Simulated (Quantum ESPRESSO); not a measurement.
# Core-hole calculation of the O K edge in LaTiO3 (Pm-3m), part 3 of 3

Aim: the near-edge shape at the O K edge of LaTiO3 (Pm-3m), and what the core hole does to it.

Quantum ESPRESSO 7.5; X-ray absorption near-edge structure, plane-wave PAW PBEsol, one-electron final states by a Lanczos continued fraction.

So far. Step 8 (Spectrum with XCH, O atom 3): Main maxima below 24 eV (height): 0.5 eV (1.61), 2.7 eV (1.89), 11.8 eV (1.58), 13.2 eV (1.35), 16.4 eV (0.70) and 18.3 eV (0.93).  Step 8 (Spectrum with XCH, O atom 3): The total-energy difference is 537.44 eV. One term is added: -8.91 eV, since the hole is spin-paired here and a spin-polarised one costs that much less in the free atom (computed apart). The photon energy is then 528.53 eV.

### Step 9. Another broadening

The final state's lifetime shortens with energy, so measured features broaden above the edge; the saved Lanczos coefficients are redrawn with a width that grows.

File xspectra_plot.in:

```
&input_xspectra
   calculation='xanes_dipole', edge='K'
   prefix='x', outdir='tmp', xiabs=3, xe0=15.7132
   xonly_plot=.true., x_save_file='xanes.sav'
   xniter=3000, xcheck_conv=20, xerror=0.005
   xcoordcrys=.false., xepsilon(1)=1, xepsilon(2)=0, xepsilon(3)=0
/
&plot
   xnepoint=413, xemin=-10, xemax=45, terminator=.true., cut_occ_states=.true.
   gamma_mode='variable', gamma_energy(1)=4, gamma_energy(2)=25, gamma_value(1)=0.3, gamma_value(2)=2.5
/
&pseudos
   filecore='../O.wfc'
/
&cut_occ
   cut_desmooth=0.1, cut_stepl=0.05, cut_stepu=0.05, cut_ierror=1e-5
/
8 8 8 0 0 0
```

Command:

```console
> OMP_NUM_THREADS=1 xspectra.x -in xspectra_plot.in > xspectra_plot.out
```

The program printed:

```text
     [... banner and references ...]
Reading input_file
     -------------------------------------------------------------------------

     calculation: xanes_dipole

     xonly_plot: TRUE
        => only the spectrum plot

     main plot parameters:
        cut_occ_states: TRUE
        gamma_mode:  variable
        -> first, constant up to point ( 4.00, 0.30) [eV]
        -> then, linear up to point (25.00, 2.50) [eV]
        -> finally, constant up to xemax
        xemin [eV]: -10.00
        xemax [eV]:  45.00
        xnepoint:  413
[...]
xemin [eV]: -10.00
        xemax [eV]:  45.00
        xnepoint:  413
        energy-dependent broadening parameter:
         -> first, constant up to point ( 4.00, 0.30) [eV]
         -> then, linear up to point (25.00, 2.50) [eV]
         -> finally, constant up to xemax
        Core level energy [eV]:  -543.1
         (from electron binding energy of neutral atoms in X-ray data booklet)

     Cross-section successfully written in xanes.dat

     -------------------------------------------------------------------------
                                END JOB XSpectra
     -------------------------------------------------------------------------
[key lines of the parts left out:]
Fermi level [eV]:  16.0766
```

Elapsed: 10 s, on 1 MPI rank of Intel Xeon 6975P-C (Granite Rapids), shared host; peak memory 0.07 GiB.

With a Lorentzian half width 0.3 eV up to 4 eV, rising linearly to 2.5 eV at 25 eV, the maxima are 0.4 eV (1.82), 1.2 eV (1.67), 2.7 eV (2.02) and 11.5 eV (1.28).

### Step 10. Spectrum with XCH, other settings, O atom 3

Another set-up is tried: terminator from yes to no and limit of Lanczos steps from 3000 to 60.

File xspectra.in:

```
&input_xspectra
   calculation='xanes_dipole', edge='K'
   prefix='x', outdir='tmp', xiabs=3, xe0=15.7132
   xonly_plot=.false., x_save_file='xanes.sav'
   xniter=60, xcheck_conv=20, xerror=0.005
   xcoordcrys=.false., xepsilon(1)=1, xepsilon(2)=0, xepsilon(3)=0
/
&plot
   xnepoint=413, xemin=-10, xemax=45, terminator=.false., cut_occ_states=.true.
   xgamma=0.4
/
&pseudos
   filecore='../O.wfc'
/
&cut_occ
   cut_desmooth=0.1, cut_stepl=0.05, cut_stepu=0.05, cut_ierror=1e-5
/
4 4 4 0 0 0
```

Command:

```console
> OMP_NUM_THREADS=1 mpirun --oversubscribe --bind-to none -np 4 xspectra.x -nk 4 -in xspectra.in > xspectra.out
```

The program printed:

```text
     [... banner and references ...]
Reading input_file

     calculation: xanes_dipole

     xepsilon  [cartesian coordinates]:   1.000000   0.000000   0.000000

     xonly_plot: FALSE
        => complete calculation: Lanczos + spectrum plot

     filecore (core-wavefunction file): ../O.wfc

     main plot parameters:
        cut_occ_states: TRUE
        gamma_mode:  constant
        -> using xgamma [eV]:  0.40
        xemin [eV]: -10.00
        xemax [eV]:  45.00
        xnepoint:  413
        xe0 [eV]:  15.713200 (energy zero read in input file)

[...]
Results of STEP 1 successfully written in x_save_file
     x_save_file name:
     ->  xanes.sav
     x_save_file version:  2

     ... End STEP 1 ...

     ... Begin STEP 2 ...

     The spectrum is calculated using the following parameters:
        xe0 [eV]:   15.7132
        the occupied states are elimintate from the spectrum
        xemin [eV]: -10.00
        xemax [eV]:  45.00
        xnepoint:  413
        constant broadening parameter [eV]:    0.400
        Core level energy [eV]:  -543.1
         (from electron binding energy of neutral atoms in X-ray data booklet)

     Cross-section successfully written in xanes.dat

     ... End STEP 2 ...

                                END JOB XSpectra
```

It took 30 s on 4 MPI ranks; peak memory 0.53 GiB.

The run stopped without converging, so none of its numbers is a property of the system.

The fault put into the input: a short continued fraction without a terminator.

The first core-hole run, which has the sound setting, is the one that is kept.

### Step 11. Reference energy of the cell

The cell changes for the next run, so it gets a reference energy of its own.

File scf.in:

```
&control
   calculation='scf', prefix='x', pseudo_dir='../pp', outdir='tmp', tprnfor=.true.
/
&system
   ibrav=0, nat=5, ntyp=3, nbnd=25
   ecutwfc=75, ecutrho=560
   occupations='smearing', smearing='mv', degauss=0.015
/
&electrons
   conv_thr=5.0e-08, electron_maxstep=120
   mixing_beta=0.5
/
ATOMIC_SPECIES
La 1.0 La.pbesol-spfn-kjpaw.UPF
Ti 1.0 Ti.pbesol-spn-kjpaw.UPF
O 1.0 O.pbesol-n-kjpaw.UPF
CELL_PARAMETERS angstrom
  3.92000000 0.00000000 0.00000000
  0.00000000 3.92000000 0.00000000
  0.00000000 0.00000000 3.92000000
ATOMIC_POSITIONS crystal
La   0.00000000 0.00000000 0.00000000
Ti   0.50000000 0.50000000 0.50000000
O    0.50000000 0.00000000 0.50000000
O    0.00000000 0.50000000 0.50000000
O    0.50000000 0.50000000 0.00000000
K_POINTS automatic
7 7 7 0 0 0
```

Command:

```console
> OMP_NUM_THREADS=1 mpirun --oversubscribe --bind-to none -np 4 pw.x -nk 4 -in scf.in > scf.out
```

The program printed:

```text
     [... banner and references ...]
[banner, memory and clock lines left out]
using ibrav=0 with symmetry is DISCOURAGED, use correct ibrav instead

     G-vector sticks info

     bravais-lattice index     =            0
     lattice parameter (alat)  =       7.4077  a.u.
     unit-cell volume          =     406.4946 (a.u.)^3
     number of atoms/cell      =            5
     number of atomic types    =            3
[...]
atom    1 type  1   force =     0.00000000    0.00000000    0.00000000
     atom    2 type  2   force =     0.00000000    0.00000000    0.00000000
     atom    3 type  3   force =     0.00000000    0.00000000    0.00000000
     atom    4 type  3   force =     0.00000000    0.00000000    0.00000000
     atom    5 type  3   force =     0.00000000    0.00000000    0.00000000

     Total force =     0.000000     Total SCF correction =     0.000000

     XML data file, charge density, pseudopotentials, collected wavefunctions
[key lines of the parts left out:]
!    total energy              =    -757.67422740 Ry
the Fermi energy is    15.3426 ev
convergence has been achieved in  17 iterations
```

Wall time 38 s (4 MPI ranks); peak memory 0.33 GiB; 2.5 min of CPU time.

### Step 12. Cell with XCH, O atom 3

A smaller cell brings the holes closer; here they are 3.9 Å apart.

Changed against the first core-hole run: supercell atoms from 10 to 5.

scf.in, as its differences from that of step 11:

```diff
@@ -4,3 +4,3 @@
 &system
-   ibrav=0, nat=5, ntyp=3, nbnd=25
+   ibrav=0, nat=5, ntyp=4, nbnd=26
    ecutwfc=75, ecutrho=560
@@ -15,2 +15,3 @@
 Ti 1.0 Ti.pbesol-spn-kjpaw.UPF
+O0 1.0 O.pbesol-n-kjpaw-1sch.UPF
 O 1.0 O.pbesol-n-kjpaw.UPF
@@ -23,3 +24,3 @@
 Ti   0.50000000 0.50000000 0.50000000
-O    0.50000000 0.00000000 0.50000000
+O0   0.50000000 0.00000000 0.50000000
 O    0.00000000 0.50000000 0.50000000
```

The program printed:

```text
     [... banner and references ...]
[banner, memory and clock lines left out]
using ibrav=0 with symmetry is DISCOURAGED, use correct ibrav instead

     G-vector sticks info

     bravais-lattice index     =            0
     lattice parameter (alat)  =       7.4077  a.u.
     unit-cell volume          =     406.4946 (a.u.)^3
     number of atoms/cell      =            5
     number of atomic types    =            4
[...]
atom    1 type  1   force =     0.00000000    0.00000000    0.00000000
     atom    2 type  2   force =     0.00000000    0.00000000    0.00000000
     atom    3 type  3   force =     0.00000000    0.00000000    0.00000000
     atom    4 type  4   force =     0.00000000    0.00000000    0.00000000
     atom    5 type  4   force =     0.00000000    0.00000000    0.00000000

     Total force =     0.000000     Total SCF correction =     0.000000

     XML data file, charge density, pseudopotentials, collected wavefunctions
[key lines of the parts left out:]
!    total energy              =    -767.89789943 Ry
the Fermi energy is    15.9881 ev
convergence has been achieved in  16 iterations
```

It took 59 s on 4 MPI ranks; peak memory 0.34 GiB.

### Step 13. Spectrum with XCH, O atom 3

Changed against the first core-hole run: supercell atoms from 10 to 5.

File xspectra.in:

```
&input_xspectra
   calculation='xanes_dipole', edge='K'
   prefix='x', outdir='tmp', xiabs=3, xe0=15.9881
   xonly_plot=.false., x_save_file='xanes.sav'
   xniter=3000, xcheck_conv=20, xerror=0.005
   xcoordcrys=.false., xepsilon(1)=1, xepsilon(2)=0, xepsilon(3)=0
/
&plot
   xnepoint=413, xemin=-10, xemax=45, terminator=.true., cut_occ_states=.true.
   xgamma=0.4
/
&pseudos
   filecore='../O.wfc'
/
&cut_occ
   cut_desmooth=0.1, cut_stepl=0.05, cut_stepu=0.05, cut_ierror=1e-5
/
8 8 8 0 0 0
```

Command:

```console
> OMP_NUM_THREADS=1 mpirun --oversubscribe --bind-to none -np 4 xspectra.x -nk 4 -in xspectra.in > xspectra.out
```

The program printed:

```text
     [... banner and references ...]
Reading input_file

     calculation: xanes_dipole

     xepsilon  [cartesian coordinates]:   1.000000   0.000000   0.000000

     xonly_plot: FALSE
        => complete calculation: Lanczos + spectrum plot

     filecore (core-wavefunction file): ../O.wfc

     main plot parameters:
        cut_occ_states: TRUE
        gamma_mode:  constant
        -> using xgamma [eV]:  0.40
        xemin [eV]: -10.00
        xemax [eV]:  45.00
        xnepoint:  413
        xe0 [eV]:  15.988100 (energy zero read in input file)

[...]
Results of STEP 1 successfully written in x_save_file
     x_save_file name:
     ->  xanes.sav
     x_save_file version:  2

     ... End STEP 1 ...

     ... Begin STEP 2 ...

     The spectrum is calculated using the following parameters:
        xe0 [eV]:   15.9881
        the occupied states are elimintate from the spectrum
        xemin [eV]: -10.00
        xemax [eV]:  45.00
        xnepoint:  413
        constant broadening parameter [eV]:    0.400
        Core level energy [eV]:  -543.1
         (from electron binding energy of neutral atoms in X-ray data booklet)

     Cross-section successfully written in xanes.dat

     ... End STEP 2 ...

                                END JOB XSpectra
```

Run time: 2.8 min. Hardware: 4 MPI ranks; peak memory 0.3 GiB.

These settings depart from the first run's and aren't meant as converged.

Against the first run the r.m.s. difference is 12 %. The highest intensity below 16 eV goes from 2.7 eV (1.89) to 3.1 eV (2.11).

```csv
E (eV),first run,this run
-2.0,0.09,0.10
-0.5,0.40,0.43
1.0,1.54,1.43
2.5,1.84,1.83
4.0,1.20,1.34
5.5,0.69,0.53
7.0,0.48,0.59
8.5,0.63,0.49
10.0,1.11,0.86
11.5,1.55,1.63
13.0,1.33,1.35
14.5,0.62,0.57
16.0,0.63,0.77
17.5,0.66,0.77
19.0,0.74,0.61
20.5,0.59,0.52
22.0,0.40,0.41
23.5,0.37,0.37
25.0,0.42,0.46
26.5,0.67,0.83
28.0,1.05,1.05
29.5,0.81,0.91
31.0,0.86,0.77
```

### Step 14. Supercell with XCH, O atom 3

This attempt departs from the first core-hole run: charge keyword to 2.

File scf.in:

```
&control
   calculation='scf', prefix='x', pseudo_dir='../pp', outdir='tmp', tprnfor=.true.
/
&system
   ibrav=0, nat=10, ntyp=4, nbnd=50
   ecutwfc=75, ecutrho=560
   occupations='smearing', smearing='mv', degauss=0.015
   tot_charge=2
/
&electrons
   conv_thr=1.0e-07, electron_maxstep=120
   mixing_beta=0.5
/
ATOMIC_SPECIES
La 1.0 La.pbesol-spfn-kjpaw.UPF
Ti 1.0 Ti.pbesol-spn-kjpaw.UPF
O0 1.0 O.pbesol-n-kjpaw-1sch.UPF
O 1.0 O.pbesol-n-kjpaw.UPF
CELL_PARAMETERS angstrom
  3.92000000 0.00000000 3.92000000
  0.00000000 3.92000000 3.92000000
  -3.92000000 0.00000000 3.92000000
ATOMIC_POSITIONS crystal
La   0.00000000 0.00000000 0.00000000
La   0.50000000 0.00000000 0.50000000
Ti   0.25000000 0.50000000 0.75000000
Ti   0.75000000 0.50000000 0.25000000
O0   0.50000000 0.00000000 0.00000000
O    0.00000000 0.00000000 0.50000000
O    0.00000000 0.50000000 0.00000000
O    0.50000000 0.50000000 0.50000000
O    0.00000000 0.50000000 0.50000000
O    0.50000000 0.50000000 0.00000000
K_POINTS automatic
7 7 7 0 0 0
```

Command:

```console
> OMP_NUM_THREADS=1 mpirun --oversubscribe --bind-to none -np 4 pw.x -nk 4 -in scf.in > scf.out
```

The program printed:

```text
     [... banner and references ...]
[banner, memory and clock lines left out]
using ibrav=0 with symmetry is DISCOURAGED, use correct ibrav instead

     G-vector sticks info

     bravais-lattice index     =            0
     lattice parameter (alat)  =      10.4761  a.u.
     unit-cell volume          =     812.9892 (a.u.)^3
     number of atoms/cell      =           10
     number of atomic types    =            4
[...]
atom    1 type  1   force =     0.00000000    0.00000000   -0.00000000
     atom    2 type  1   force =    -0.00000000    0.00000000   -0.00000000
     atom    3 type  2   force =     0.00000000    0.12762155    0.00000000
[...]
atom    9 type  4   force =    -0.00000000    0.00000000    0.00000000
     atom   10 type  4   force =     0.00000000   -0.00000000    0.00000000

     Total force =     0.180484     Total SCF correction =     0.000112

     XML data file, charge density, pseudopotentials, collected wavefunctions
[key lines of the parts left out:]
!    total energy              =   -1527.82734369 Ry
the Fermi energy is    14.7329 ev
convergence has been achieved in  17 iterations
```

Elapsed: 3.2 min, on 4 MPI ranks; peak memory 0.67 GiB; 13 min of CPU time.

The run finished. A setting was moved off its sound value on purpose, so it serves as a test and not as the result.

The fault put into the input: tot_charge is 2 for one core hole.

### Step 15. Spectrum with XCH, O atom 3

This attempt departs from the first core-hole run: charge keyword to 2.

xspectra.in, as its differences from that of step 13:

```diff
@@ -2,3 +2,3 @@
    calculation='xanes_dipole', edge='K'
-   prefix='x', outdir='tmp', xiabs=3, xe0=15.9881
+   prefix='x', outdir='tmp', xiabs=3, xe0=14.7329
    xonly_plot=.false., x_save_file='xanes.sav'
@@ -17,2 +17,2 @@
 /
-8 8 8 0 0 0
+5 5 5 0 0 0
```

Command:

```console
> OMP_NUM_THREADS=1 mpirun --oversubscribe --bind-to none -np 4 xspectra.x -nk 4 -in xspectra.in > xspectra.out
```

The program printed:

```text
     [... banner and references ...]
Reading input_file

     calculation: xanes_dipole

     xepsilon  [cartesian coordinates]:   1.000000   0.000000   0.000000

     xonly_plot: FALSE
        => complete calculation: Lanczos + spectrum plot

     filecore (core-wavefunction file): ../O.wfc

     main plot parameters:
        cut_occ_states: TRUE
        gamma_mode:  constant
        -> using xgamma [eV]:  0.40
        xemin [eV]: -10.00
        xemax [eV]:  45.00
        xnepoint:  413
        xe0 [eV]:  14.732900 (energy zero read in input file)

[...]
Results of STEP 1 successfully written in x_save_file
     x_save_file name:
     ->  xanes.sav
     x_save_file version:  2

     ... End STEP 1 ...

     ... Begin STEP 2 ...

     The spectrum is calculated using the following parameters:
        xe0 [eV]:   14.7329
        the occupied states are elimintate from the spectrum
        xemin [eV]: -10.00
        xemax [eV]:  45.00
        xnepoint:  413
        constant broadening parameter [eV]:    0.400
        Core level energy [eV]:  -543.1
         (from electron binding energy of neutral atoms in X-ray data booklet)

     Cross-section successfully written in xanes.dat

     ... End STEP 2 ...

                                END JOB XSpectra
```

It took 3.2 min on 4 MPI ranks; peak memory 0.53 GiB; 13 min of CPU time.

The run finished. A setting was moved off its sound value on purpose, so it serves as a test and not as the result.

The fault put into the input: tot_charge is 2 for one core hole.

This run also has another mesh (5×5×5 against 8×8×8), so part of the 33 % r.m.s. difference comes from the mesh. The highest intensity below 16 eV goes from 2.7 eV (1.89) to 3.8 eV (2.12).

```csv
E (eV),first run,this run
-2.0,0.09,0.07
-0.5,0.40,0.22
1.0,1.54,1.43
2.5,1.84,1.17
4.0,1.20,2.06
5.5,0.69,0.89
7.0,0.48,0.33
8.5,0.63,0.53
10.0,1.11,0.65
11.5,1.55,1.29
13.0,1.33,1.59
14.5,0.62,1.35
16.0,0.63,0.53
17.5,0.66,0.70
19.0,0.74,0.78
20.5,0.59,0.69
22.0,0.40,0.52
23.5,0.37,0.43
25.0,0.42,0.37
26.5,0.67,0.43
28.0,1.05,0.80
29.5,0.81,1.02
31.0,0.86,0.83
```

### Step 16. What the core hole does

Both curves are counted from their own zero, so only the shift of weight within the empty states shows.

```csv
E (eV),no hole,XCH
-2.0,0.07,0.09
-1.0,0.12,0.21
0.0,0.42,1.05
1.0,1.04,1.54
2.0,1.35,1.46
3.0,1.62,1.86
4.0,2.10,1.20
5.0,1.38,0.91
6.0,0.95,0.47
7.0,0.57,0.48
8.0,0.65,0.63
9.0,0.46,0.72
10.0,0.57,1.11
11.0,0.75,1.45
12.0,1.25,1.51
13.0,1.39,1.33
14.0,1.44,0.89
15.0,0.94,0.54
16.0,0.61,0.63
17.0,0.82,0.64
18.0,0.67,0.87
19.0,0.91,0.74
20.0,0.59,0.61
21.0,0.55,0.50
22.0,0.48,0.40
23.0,0.32,0.34
24.0,0.30,0.40
25.0,0.32,0.42
26.0,0.37,0.58
27.0,0.49,0.84
28.0,0.60,1.05
29.0,0.76,0.91
30.0,0.75,0.83
31.0,0.81,0.86
32.0,0.79,0.79
```

With each curve scaled to its own mean, the area from −2 to 6 eV with the hole is 8.6 against 8.7, and the centre of weight from −1 to 20 eV moves by -0.4 eV (first and strongest maxima below 20 eV: 1.6 eV (1.58), 4.2 eV (2.12) and 13.8 eV (1.53) without the hole, 0.5 eV (1.61), 2.7 eV (1.89) and 11.8 eV (1.58) with it); the shape changes all the same, by 38 % r.m.s.

### Step 17. Outcome

| Property | Result |
| --- | --- |
| absorber and edge | O K, atom 3 of the ground-state input (counted from 1) |
| surroundings | 2 Ti at 1.96 Å (linear, site symmetry 4/mmm) |
| highest intensity below 16 eV | 2.7 eV above the zero, height 1.89 |
| photon energy of the zero, with the added terms | 528.5 eV (raw 537.4 eV; PBEsol puts this hole about 2 eV below PBE, itself good to a few eV) |

In words: The O K edge of atom 3, with 2 Ti at 1.96 Å (linear, site symmetry 4/mmm), has its highest intensity of the first 16 eV at 2.7 eV above the zero, near 531 eV in photon energy (PBEsol puts this hole about 2 eV below PBE, itself good to a few eV), 1.9 times the mean level of the first 20 eV (Lorentzian half width 0.4 eV). With each curve scaled to its own mean, the area from −2 to 6 eV with the hole is 8.6 against 8.7, and the centre of weight from −1 to 20 eV moves by -0.4 eV (first and strongest maxima below 20 eV: 1.6 eV (1.58), 4.2 eV (2.12) and 13.8 eV (1.53) without the hole, 0.5 eV (1.61), 2.7 eV (1.89) and 11.8 eV (1.58) with it); the shape changes all the same, by 38 % r.m.s. A cell with holes 3.9 Å apart changes the curve by 12 % r.m.s. (12 % after the best shift). The primitive cell holds an odd number of electrons, so a spin-paired run has to come out metallic; that is right for a metal, but some such compounds are magnetic or distorted insulators. The holes are only 5.5 Å apart, so the shape is probably not converged with cell size; no larger cell was run here. The structure is a published determination, not relaxed.

[Banner, clock and machine lines of the logs are left out without a mark of their own.]

[Logs are printed without paths, hosts, clocks, repeated set-up lines and the standing remarks that a program may print on its own settings, such as how far it seeks lower states.]

[Hosts, paths, dates, database ids (printed as entryN), source tags and the programs' standing remarks are cut or masked in the printed files.]

[Lists of maxima count a maximum above −3 eV only where it reaches 4 % of the highest in the window and stands out from its surroundings by 2 % of it (1.5 % where it reaches 55 %); shoulders and weaker maxima are passed over, and of the rest the first, up to two pre-edge ones and the few strongest are named.]
